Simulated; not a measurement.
# The ZnS/CdS superlattice along [001]: levels across the interface, part 2 of 2

Wanted: how the levels line up in the ZnS/CdS superlattice along [001]. Spin–orbit coupling is left out of the bands throughout.

DFT, LDA, plane-wave PAW, default files, scalar-relativistic.

So far: The starting structure; Relaxation; Bands by layer.

## 3. Bands by layer (continued)

Shapes are the site's partial DOS without matrix elements, which overweights lines from ligand s bands. The intensity by emission energy less the core level's binding energy, zero at the valence-band maximum; read off at these points; values in % of the unpolarised maximum:

| emission energy less the core level's binding energy (eV) | Zn L-alpha | S K-beta | S K-beta, E along x | S K-beta, E along y | S K-beta, E along z | S L2,3 |
| --- | --- | --- | --- | --- | --- | --- |
| -15.00 | 0.624 | 0.456 | 0.455 | 0.455 | 0.458 | 4.88 |
| -14.50 | 0.724 | 0.513 | 0.512 | 0.512 | 0.515 | 7.45 |
| -14.00 | 0.864 | 0.588 | 0.586 | 0.586 | 0.591 | 12.7 |
| -13.50 | 1.07 | 0.692 | 0.690 | 0.690 | 0.697 | 25.1 |
| -13.00 | 1.39 | 0.832 | 0.828 | 0.828 | 0.838 | 53.5 |
| -12.50 | 1.76 | 0.968 | 0.963 | 0.963 | 0.977 | 93.5 |
| -12.00 | 1.95 | 1.05 | 1.04 | 1.04 | 1.06 | 85.8 |
| -11.50 | 1.98 | 1.13 | 1.13 | 1.13 | 1.15 | 41.1 |
| -11.00 | 2.14 | 1.29 | 1.28 | 1.28 | 1.31 | 18.5 |
| -10.50 | 2.52 | 1.55 | 1.54 | 1.54 | 1.58 | 10.0 |
| -10.00 | 3.15 | 1.96 | 1.94 | 1.94 | 2.00 | 6.28 |
| -9.50 | 4.16 | 2.65 | 2.61 | 2.61 | 2.74 | 4.36 |
| -9.00 | 5.80 | 3.97 | 3.88 | 3.88 | 4.16 | 3.31 |
| -8.50 | 8.71 | 6.77 | 6.56 | 6.56 | 7.20 | 2.84 |
| -8.00 | 14.4 | 11.0 | 10.7 | 10.7 | 11.6 | 3.20 |
| -7.50 | 27.1 | 13.0 | 12.9 | 12.9 | 13.3 | 4.76 |
| -7.00 | 56.5 | 15.1 | 15.5 | 15.5 | 14.3 | 5.85 |
| -6.50 | 94.7 | 18.4 | 19.1 | 19.1 | 17.0 | 4.40 |
| -6.32 | 99.8 | 18.4 | 19.1 | 19.1 | 17.2 | 4.21 |
| -6.00 | 88.3 | 17.6 | 18.0 | 18.0 | 16.9 | 4.23 |
| -5.50 | 48.4 | 20.8 | 21.0 | 21.0 | 20.4 | 3.10 |
| -5.00 | 24.7 | 31.7 | 31.6 | 31.6 | 32.0 | 3.67 |
| -4.50 | 15.1 | 40.2 | 39.3 | 39.3 | 42.0 | 5.14 |
| -4.00 | 10.2 | 40.5 | 40.2 | 40.2 | 41.3 | 5.61 |
| -3.50 | 7.56 | 44.1 | 44.0 | 44.0 | 44.2 | 4.99 |
| -3.00 | 6.31 | 61.4 | 61.6 | 61.6 | 61.0 | 4.16 |
| -2.50 | 5.57 | 82.3 | 82.6 | 82.6 | 81.6 | 3.58 |
| -2.00 | 5.03 | 96.6 | 96.3 | 96.3 | 97.4 | 2.82 |
| -1.62 | 4.65 | 99.9 | 99.5 | 99.5 | 101 | 2.31 |
| -1.50 | 4.51 | 99.1 | 98.7 | 98.7 | 99.8 | 2.07 |
| -1.00 | 3.76 | 85.6 | 85.5 | 85.5 | 85.7 | 1.37 |
| -0.50 | 2.75 | 56.6 | 57.5 | 57.5 | 54.9 | 0.794 |
| 0.00 | 1.79 | 26.8 | 27.4 | 27.4 | 25.6 | 0.387 |
| 0.50 | 1.24 | 11.6 | 11.8 | 11.8 | 11.2 | 0.287 |
| 1.00 | 0.977 | 6.46 | 6.52 | 6.52 | 6.33 | 0.251 |

Sums over each group's atoms; left-over states aren't shared out by site. Site centres, by row:

| group | element | shell | occupied states | centre of occupied part (eV) | centre up to the window's top (eV) |
| --- | --- | --- | --- | --- | --- |
| ZnS middle | S | 3s | 1.85 | -11.59 | -10.6 |
| ZnS middle | S | 3p | 5.205 | -2.93 | -2.275 |
| ZnS middle | Zn | 4s | 0.7628 | -7.049 | -0.8586 |
| ZnS middle | Zn | 3d | 9.972 | -6.146 | -6.134 |
| CdS middle | S | 3s | 1.862 | -11.38 | -10.48 |
| CdS middle | S | 3p | 5.163 | -2.65 | -1.94 |
| CdS middle | Cd | 5s | 0.7738 | -6.251 | -0.3727 |
| CdS middle | Cd | 4d | 9.97 | -7.462 | -7.448 |
| other atoms | Zn | 4s | 2.283 | -7.075 | -0.8597 |
| other atoms | Zn | 3d | 29.92 | -6.149 | -6.136 |
| other atoms | S | 3s | 11.14 | -11.49 | -10.54 |
| other atoms | S | 3p | 31.1 | -2.793 | -2.105 |
| other atoms | Cd | 5s | 2.328 | -6.238 | -0.3635 |
| other atoms | Cd | 4d | 29.91 | -7.466 | -7.452 |

Window up to 5.9 eV. Shell moments, by row:

| element | shell | occupied states an atom | centre of occupied part (eV) | rms width of occupied part (eV) | centre up to the window's top (eV) | rms width up to the window's top (eV) |
| --- | --- | --- | --- | --- | --- | --- |
| Zn | 4s | 0.7613 | -7.069 | 3.791 | -0.8594 | 6.301 |
| Zn | 3d | 9.972 | -6.148 | 1.095 | -6.136 | 1.153 |
| S | 3s | 1.856 | -11.49 | 2.502 | -10.54 | 4.399 |
| S | 3p | 5.184 | -2.793 | 1.922 | -2.105 | 2.81 |
| Cd | 5s | 0.7754 | -6.241 | 3.706 | -0.3658 | 5.683 |
| Cd | 5p* | 0.2205 | -2.624 | 1.901 | 4.019 | 2.493 |
| Cd | 4d | 9.97 | -7.465 | 1.31 | -7.451 | 1.372 |
| Zn | 4p* | 0.2065 | -2.544 | 1.689 | 4.072 | 2.398 |

Recipe: projected DOS times atomic cross section and asymmetry factor (unpolarised light, 54.7° from the beam), occupied states only, Fermi edge at 77 K, a Lorentzian width of 0.2 eV growing by 0.08 eV per eV of binding energy, and a resolution of 0.15 eV. Curves are cut 10 eV under the photon energy, above any shell that the free atom's threshold puts out of reach, or at the lower edge of the window: 11.1 eV at 21.2 eV, 15 eV at 60 eV, 15 eV at 150 eV, 15 eV at 1486.7 eV and 15 eV at 5414.7 eV. A star in tables and legends marks shells that hold the states left over by the projection (1.1 % of the filled ones), a stand-in for orbitals that the files don't project on. Matrix elements of the solid and inelastic losses aren't modelled, nor non-dipole terms, which matter above 3 keV.

How the area divides among the shells (%):

| shell | 21.2 eV | 60 eV | 150 eV | 1486.7 eV | 5414.7 eV |
| --- | --- | --- | --- | --- | --- |
| Zn 4s | 0.0 | 0.1 | 0.2 | 0.7 | 2.7 |
| Zn 3d | 15.8 | 28.0 | 78.7 | 25.3 | 10.4 |
| S 3s | 0.0 | 2.2 | 3.8 | 8.3 | 20.7 |
| S 3p | 45.5 | 5.7 | 11.4 | 6.1 | 4.7 |
| Cd 5s | 0.0 | 0.1 | 0.1 | 0.6 | 3.2 |
| Cd 4d | 38.3 | 64.0 | 5.8 | 58.8 | 58.1 |

Regions along c: ZnS middle from 2.5 to 6.5 Å, CdS middle from 13.4 to 17.6 Å.

The largest force component on a free atom is 0.001 eV/Å, so the atoms are at rest for these settings too.

## 4. An end member: ZnS

System of this step: ZnS. It takes space group I-4m2 (No. 119, tetragonal). The conventional cell has a = 3.897 Å, b = 3.897 Å, c = 5.026 Å, α = 90.00°, β = 90.00°, γ = 90.00°. Nearest to Zn lie 4 S at 2.32 Å. Nearest to S lie 4 Zn at 2.32 Å. Farther neighbours and most contacts between anions are not listed.

The pure end member fixes one end of the scale.

The input, input.yaml:

```yaml
crystal:
  lattice:
    - [3.8970422478, 0.0, 0.0]
    - [0.0, 3.8970422478, 0.0]
    - [0.0, 0.0, 5.0260012499]
  atoms:
    - { symbol: Zn, position: [0.0, 0.0, 0.0] }
    - { symbol: S, position: [0.5, 0.0, 0.25] }
    - { symbol: Zn, position: [0.5, 0.5, 0.5] }
    - { symbol: S, position: [0.0, 0.5, 0.75] }
kpoints:
  mp_grid: { grid: [8, 8, 6] }
scf:
  occupations: { method: fermi_dirac, width: 0.02 }
  n_extra_bands: 8
hamiltonian:
  xc: lda
  pseudopotentials: { kind: paw }
output:
  forces: true
  stress: true
  write_potential: true
  volumetric_format: []
  dos:
    projected: true
    de: 0.05
    e_range: [-30, 12]
    nscf_kmesh: { grid: [12, 12, 10] }
```

Launch:

```bash
$ dft run input.yaml --threads 3 --pin off --max-ram 8192MiB --backend cpu --events-out ev --progress --plain --runs-dir out
```

It took 13 s on 3 threads of Intel Xeon at 2.80GHz (Skylake/Cascade Lake), shared host; peak memory 0.46 GiB.

This step gave:

| Property | Result |
| --- | --- |
| free energy | -8234.8084 eV |
| Fermi energy | 7.020 eV |
| symmetry operations | 16 |
| pressure | -2.428 GPa |
| gap on the k-mesh | 1.801 eV |
| share of occupied states in no projected shell | 0.0113 of the occupied states in the window |

The DOS has structure finer than the step of the table below, so its rows give means over 1 eV, whole bins alone (the curve runs from -15.0 to 7.03 eV). Peaks (eV: height): total -12.3: 7.41, -6.7: 39.4, -6.3: 47.8; Zn 3d -6.7: 34.9, -6.3: 47.4; S 3p -6.7: 4.20, -5.1: 2.43, -2.0: 3.22, 4.1: 0.551; S 3s -12.3: 6.68; Zn 4s -12.5: 0.565, -6.8: 0.545, -5.1: 1.12, 4.1: 1.07.

* holds the states left over by the projection beside any projected weight of its own. Table of DOS by E, zero at the valence-band maximum; means over each step; values in states/eV/cell:

| E (eV) | total | Zn 3d | S 3p | S 3s | Zn 4s | Zn 4p* |
| --- | --- | --- | --- | --- | --- | --- |
| -14 | 0.00808 | 0 | 1.6e-5 | 0.00507 | 0.00295 | 0 |
| -13 | 1.71 | 0.0456 | 0.0146 | 1.31 | 0.332 | 0 |
| -12 | 2.28 | 0.122 | 0.00821 | 2.02 | 0.117 | 0 |
| -11 | 0 | 0 | 0 | 0 | 0 | 0 |
| -10 | 0 | 0 | 0 | 0 | 0 | 0 |
| -9 | 0 | 0 | 0 | 0 | 0 | 0 |
| -8 | 0 | 0 | 0 | 0 | 0 | 0 |
| -7 | 8.97 | 7.87 | 0.972 | 0.00246 | 0.120 | 0.0121 |
| -6 | 11.1 | 10.5 | 0.325 | 0.0775 | 0.121 | 0.0207 |
| -5 | 2.33 | 0.409 | 1.29 | 0.0865 | 0.520 | 0.0268 |
| -4 | 1.03 | 0.205 | 0.566 | 0.0863 | 0.152 | 0.0211 |
| -3 | 2.57 | 0.254 | 2.07 | 0.0579 | 0.0903 | 0.0995 |
| -2 | 3.39 | 0.280 | 2.88 | 0.0341 | 0.0538 | 0.138 |
| -1 | 2.42 | 0.206 | 2.11 | 0.0118 | 0.0162 | 0.0826 |
| 0 | 0.207 | 0.0191 | 0.182 | 6.7e-4 | 7.5e-4 | 0.00421 |
| 1 | 0 | 0 | 0 | 0 | 0 | 0 |
| 2 | 0.0187 | 7.5e-5 | 0.00233 | 0.00559 | 0.0104 | 2.9e-4 |
| 3 | 0.708 | 0.00280 | 0.104 | 0.0691 | 0.258 | 0.275 |
| 4 | 2.79 | 0.0109 | 0.452 | 0.134 | 0.876 | 1.31 |
| 5 | 1.94 | 0.00644 | 0.318 | 0.0335 | 0.480 | 1.11 |
| 6 | 2.77 | 0.00583 | 0.253 | 0.0155 | 0.321 | 2.17 |

This run's widths, added to any smearing of the DOS itself: Gaussian 0.15 eV, Lorentzian 0.2 eV plus 0.05 an eV of depth. Table of intensity by binding energy, zero at the valence-band maximum; values in % of the maximum within 13 eV:

| binding energy (eV) | 21.2 eV | 100 eV | 1486.7 eV | 5950 eV | 8047.8 eV |
| --- | --- | --- | --- | --- | --- |
| -1 | 1.12 | 0.301 | 0.346 | 0.599 | 0.526 |
| 0 | 4.07 | 0.672 | 0.795 | 1.37 | 1.17 |
| 1 | 38.3 | 4.30 | 5.31 | 9.29 | 7.75 |
| 2 | 50.8 | 5.80 | 7.32 | 14.1 | 12.3 |
| 3 | 36.0 | 4.97 | 6.33 | 13.6 | 12.5 |
| 4 | 15.1 | 4.23 | 5.34 | 13.4 | 13.3 |
| 5 | 29.3 | 9.80 | 11.9 | 29.2 | 29.2 |
| 6 | 56.2 | 58.3 | 58.7 | 62.3 | 46.3 |
| 7 | 42.8 | 38.9 | 39.1 | 40.5 | 29.5 |
| 8 | 5.15 | 4.66 | 4.81 | 5.89 | 4.68 |
| 9 | 1.96 | 1.75 | 1.97 | 3.50 | 3.17 |
| 10 | 1.05 | 0.982 | 1.39 | 4.24 | 4.26 |
| 11 | 0.666 | 0.837 | 1.95 | 9.67 | 10.2 |
| 12 | - | 2.33 | 9.40 | 58.3 | 62.7 |
| 13 | - | 1.88 | 8.28 | 53.7 | 58.1 |
| 14 | - | 0.505 | 1.74 | 10.5 | 11.3 |

From the valence-band maximum. The planar mean, electrostatic potential by z:

| z (Å) | planar mean, electrostatic potential (eV) |
| --- | --- |
| 0.00 | -3.05 |
| 0.28 | -2.66 |
| 0.42 | -2.39 |
| 0.70 | -2.54 |
| 0.98 | -2.80 |
| 1.12 | -2.92 |
| 1.40 | -2.92 |
| 1.68 | -2.69 |
| 1.81 | -2.54 |
| 2.09 | -2.39 |
| 2.37 | -2.94 |
| 2.51 | -3.05 |
| 2.79 | -2.66 |
| 3.07 | -2.36 |
| 3.21 | -2.54 |
| 3.49 | -2.80 |
| 3.77 | -2.97 |
| 3.91 | -2.92 |
| 4.19 | -2.69 |
| 4.47 | -2.36 |
| 4.61 | -2.39 |
| 4.89 | -2.94 |

The spectra weight each projected shell by its atomic cross section (Dirac–Hartree–Slater) and angular factor, for unpolarised light with the analyser at 60° from the beam. Broadening, on top of any smearing of the DOS itself: a Gaussian of 0.15 eV and a Lorentzian of 0.2 eV plus 0.05 times the binding energy (full widths), Fermi edge at 20 K. Curves are cut 10 eV under the photon energy, above any shell that the free atom's threshold puts out of reach, or at the lower edge of the window: 11.2 eV at 21.2 eV, 15 eV at 100 eV, 15 eV at 1486.7 eV, 15 eV at 5950 eV and 15 eV at 8047.8 eV. Dipole terms alone, which is rough above 3 keV; no background, satellites or final-state effects.

How the area divides among the shells (%):

| shell | 21.2 eV | 100 eV | 1486.7 eV | 5950 eV | 8047.8 eV |
| --- | --- | --- | --- | --- | --- |
| Zn 4s | 0.1 | 0.2 | 2.2 | 12.0 | 15.6 |
| Zn 3d | 38.2 | 89.0 | 75.3 | 35.2 | 25.7 |
| S 3s | 0.0 | 2.7 | 13.2 | 44.0 | 51.0 |
| S 3p | 61.4 | 8.0 | 9.2 | 8.5 | 7.4 |

## 5. An end member: CdS

System of this step: CdS. Symmetry: I-4m2, No. 119, tetragonal system. The conventional cell has a = 3.897 Å, b = 3.897 Å, c = 6.107 Å, α = 90.00°, β = 90.00°, γ = 90.00°. Nearest to Cd lie 4 S at 2.48 Å. S has 4 Cd at 2.48 Å nearest. Farther neighbours and most contacts between anions are not listed.

input.yaml, the sections that differ from step 4:

```yaml
crystal:
  lattice:
    - [3.8970422478, 0.0, 0.0]
    - [0.0, 3.8970422478, 0.0]
    - [0.0, 0.0, 6.1072568414]
  atoms:
    - { symbol: Cd, position: [0.0, 0.0, 0.0] }
    - { symbol: S, position: [0.5, 0.0, 0.25] }
    - { symbol: Cd, position: [0.5, 0.5, 0.5] }
    - { symbol: S, position: [0.0, 0.5, 0.75] }
output:
  forces: true
  stress: true
  write_potential: true
  volumetric_format: []
  dos:
    projected: true
    de: 0.05
    e_range: [-30, 12]
    nscf_kmesh: { grid: [12, 12, 8] }
# kpoints, scf, hamiltonian: as in step 4
```

Elapsed: 14 s, on 3 threads; peak memory 0.51 GiB; 38 s of CPU time.

This step gave:

| Property | Result |
| --- | --- |
| free energy | -17977.2294 eV |
| Fermi energy | 8.178 eV |
| pressure | 1.655 GPa |
| gap on the k-mesh | 0.8591 eV |
| share of occupied states in no projected shell | 0.0116 of the occupied states in the window |

This run's widths, added to any smearing of the DOS itself: Gaussian 0.15 eV, Lorentzian 0.1 eV plus 0.05 an eV of depth. The intensity by binding energy, zero at the valence-band maximum; values in % of the maximum within 13 eV:

| binding energy (eV) | 21.2 eV | 150 eV | 1486.7 eV | 5950 eV | 9251.7 eV |
| --- | --- | --- | --- | --- | --- |
| -1 | 0.564 | 0.906 | 0.193 | 0.218 | 0.251 |
| 0 | 2.72 | 4.47 | 0.478 | 0.496 | 0.553 |
| 1 | 31.5 | 52.3 | 3.76 | 3.69 | 4.07 |
| 2 | 35.6 | 59.5 | 4.23 | 4.53 | 5.39 |
| 3 | 14.8 | 25.6 | 2.44 | 3.37 | 4.61 |
| 4 | 14.2 | 26.0 | 3.23 | 6.10 | 9.71 |
| 5 | 6.57 | 11.0 | 2.21 | 3.31 | 4.71 |
| 6 | 4.46 | 5.33 | 4.04 | 4.29 | 4.55 |
| 7 | 32.4 | 36.2 | 33.6 | 35.2 | 36.6 |
| 8 | 85.7 | 87.3 | 82.8 | 82.7 | 82.6 |
| 9 | 6.65 | 7.45 | 6.54 | 6.76 | 6.97 |
| 10 | 2.04 | 3.40 | 2.20 | 2.63 | 3.01 |
| 11 | 0.994 | 4.78 | 1.67 | 2.88 | 3.97 |
| 12 | - | 29.9 | 6.34 | 15.7 | 24.0 |
| 13 | - | 16.2 | 3.41 | 8.78 | 13.7 |
| 14 | - | 3.05 | 0.788 | 1.71 | 2.53 |

From the valence-band maximum. Planar mean, electrostatic potential against z:

z (Å), planar mean, electrostatic potential (eV) and a bar from the least value:
```
     0.00      -2.78 
     0.27      -2.28 ########
     0.54      -1.31 #######################
     0.81      -0.89 ##############################
     1.09      -1.67 #################
     1.36      -2.32 #######
     1.76      -2.24 #########
     2.04      -1.42 #####################
     2.31      -0.87 ##############################
     2.58      -1.55 ###################
     2.85      -2.48 #####
     3.12      -2.75 #
     3.39      -2.04 ############
     3.66      -1.10 ##########################
     3.94      -1.00 ############################
     4.21      -1.91 ##############
     4.61      -2.39 ######
     4.89      -2.10 ###########
     5.16      -1.18 #########################
     5.43      -0.95 #############################
     5.70      -1.80 ###############
     5.97      -2.64 ##
```

Recipe: projected DOS times atomic cross section and asymmetry factor (unpolarised light, 90° from the beam), occupied states only, Fermi edge at 300 K, a Lorentzian width of 0.1 eV growing by 0.05 eV per eV of binding energy, and a resolution of 0.15 eV. Curves are cut 10 eV under the photon energy, above any shell that the free atom's threshold puts out of reach, or at the lower edge of the window: 11.2 eV at 21.2 eV, 14.4 eV at 150 eV, 14.4 eV at 1486.7 eV, 14.4 eV at 5950 eV and 14.4 eV at 9251.7 eV. Matrix elements of the solid and inelastic losses aren't modelled, nor non-dipole terms, which matter above 3 keV.

How the area divides among the shells (%):

| shell | 21.2 eV | 150 eV | 1486.7 eV | 5950 eV | 9251.7 eV |
| --- | --- | --- | --- | --- | --- |
| Cd 5s | 0.0 | 1.4 | 1.1 | 5.7 | 10.1 |
| Cd 4d | 52.7 | 31.0 | 87.4 | 73.5 | 63.0 |
| S 3s | 0.0 | 18.0 | 7.1 | 17.7 | 24.0 |
| S 3p | 47.0 | 49.6 | 4.4 | 2.8 | 2.4 |

## 6. What came out

| Property | Result |
| --- | --- |
| valence top of CdS above that of ZnS | -0.03 eV (mean potential over one period in the middle of each side, tied to the strained bulks) |
| gaps of the strained bulks | ZnS 1.80 eV, CdS 0.86 eV |

What this shows: The valence top of CdS above that of ZnS comes to -0.03 eV. Step by step: the mean potential in the middle of the ZnS side and of the CdS side, each less its bulk's mean potential counted from that bulk's valence top, puts the two valence tops at +0.11 and +0.08 eV on the superlattice's scale. A full set of core levels wasn't obtained in this session. At 21.2 eV the valence spectrum has its highest listed peaks within 10.7 eV at 1.7 eV (S 3p), 4.5 eV (S 3p), 6.4 eV (Zn 3d) and 7.6 eV (Cd 4d). At 1486.7 eV the valence spectrum has its highest listed peaks within 13 eV at 6.4 eV (Zn 3d) and 7.6 eV (Cd 4d). The shell named is the one with most of the intensity, cross sections included, not always the one with most states there. In the main run, from 1486.7 eV towards hard X-rays the S 3s share grows by 12 points, as its cross section falls more slowly with photon energy than those of the shells it gains on. Semilocal functionals put filled localised shells such as Zn 3d too near the top of the filled states. Spin–orbit coupling is left out, which matters for the heavy atoms here. The offset carries the semilocal error of both valence tops and lacks spin–orbit coupling, and each side is only a few planes thick. Semilocal gaps are too small as a rule.

[Logs are printed without paths, hosts, clocks, repeated set-up lines and the standing remarks that a program may print on its own settings, such as how far it seeks lower states.]

[Hosts, paths, dates, database ids (printed as entryN), source tags and the programs' standing remarks are cut or masked in the printed files.]

[Maps of the electrostatic potential energy from the program leave out the sawtooth potential of an applied field or a dipole correction, so their vacuum need not be flat; work functions include it.]
